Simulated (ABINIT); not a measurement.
An input for ABINIT 10.8.3 (MgF2 (Sellaite)):

```
acell 3*1.0 Angstrom
rprim 
  4.625000000000 0.000000000000 0.000000000000
  0.000000000000 4.625000000000 0.000000000000
  0.000000000000 0.000000000000 3.052000000000
ntypat 2
znucl 12 9
natom 6
typat 1 1 2 2 2 2
xred 
  0.000000000000 0.000000000000 0.000000000000
  0.500000000000 0.500000000000 0.500000000000
  0.303000000000 0.303000000000 0.000000000000
  0.197000000000 0.803000000000 0.500000000000
  0.697000000000 0.697000000000 0.000000000000
  0.803000000000 0.197000000000 0.500000000000
pp_dirpath "pseudos"
pseudos "Mg.upf, F.upf"
ecut 38
ngkpt 4 4 4
nshiftk 1
shiftk 0 0 0
kptopt 1
chksymbreak 0
istwfk *1
occopt 1
irdwfk 1
optdriver 4
nband 67
gwcalctyp 10
ecutsigx 38
symsigma 1
nkptgw 18
kptgw 
  0.0000000000 0.0000000000 0.0000000000
  0.2500000000 0.0000000000 0.0000000000
  0.5000000000 0.0000000000 0.0000000000
  0.2500000000 0.2500000000 0.0000000000
  0.5000000000 0.2500000000 0.0000000000
  0.5000000000 0.5000000000 0.0000000000
  0.0000000000 0.0000000000 0.2500000000
  0.2500000000 0.0000000000 0.2500000000
  0.5000000000 0.0000000000 0.2500000000
  0.2500000000 0.2500000000 0.2500000000
  0.5000000000 0.2500000000 0.2500000000
  0.5000000000 0.5000000000 0.2500000000
  0.0000000000 0.0000000000 0.5000000000
  0.2500000000 0.0000000000 0.5000000000
  0.5000000000 0.0000000000 0.5000000000
  0.2500000000 0.2500000000 0.5000000000
  0.5000000000 0.2500000000 0.5000000000
  0.5000000000 0.5000000000 0.5000000000
bdgw 
  13 30
  13 30
  13 30
  13 30
  13 30
  13 30
  13 30
  13 30
  13 30
  13 30
  13 30
  13 30
  13 30
  13 30
  13 30
  13 30
  13 30
  13 30
ecuteps 3.9
irdscr 1
ppmodel 1
irdqps 1
indata_prefix "in"
outdata_prefix "out"
tmpdata_prefix "tmp"
```

```sh
OMP_NUM_THREADS=1 mpirun -n 4 abinit run.abi > log
```

Estimate wall time and host memory on 4 MPI ranks of AMD EPYC 9R45, shared host.

It took 5.5 min; on shared hardware allow 2.7 min to 11 min. Peak host memory was 2.9 GiB.

[Paths, hosts, dates, memory and timing lines, banners, echoed tables and standing remarks are left out of the program output.]

[Logs are printed without paths, hosts, clocks, repeated set-up lines and the standing remarks that a program may print on its own settings, such as how far it seeks lower states.]

[Runs of the session that timed out or met a known fault of the program may be left out.]

[Hosts, paths, dates, database ids (printed as entryN), source tags and the programs' standing remarks are cut or masked in the printed files.]

[G0W0 gaps are taken among the corrected bands and points alone; a level outside them can change the order at an edge.]

[Where the unnamed code stands beside ABINIT at settings called matched, ABINIT's density can come from a denser mesh and the files from another edition; pairs whose starting gaps differed by over 0.03 eV were left out, so agreement reads better than it is.]
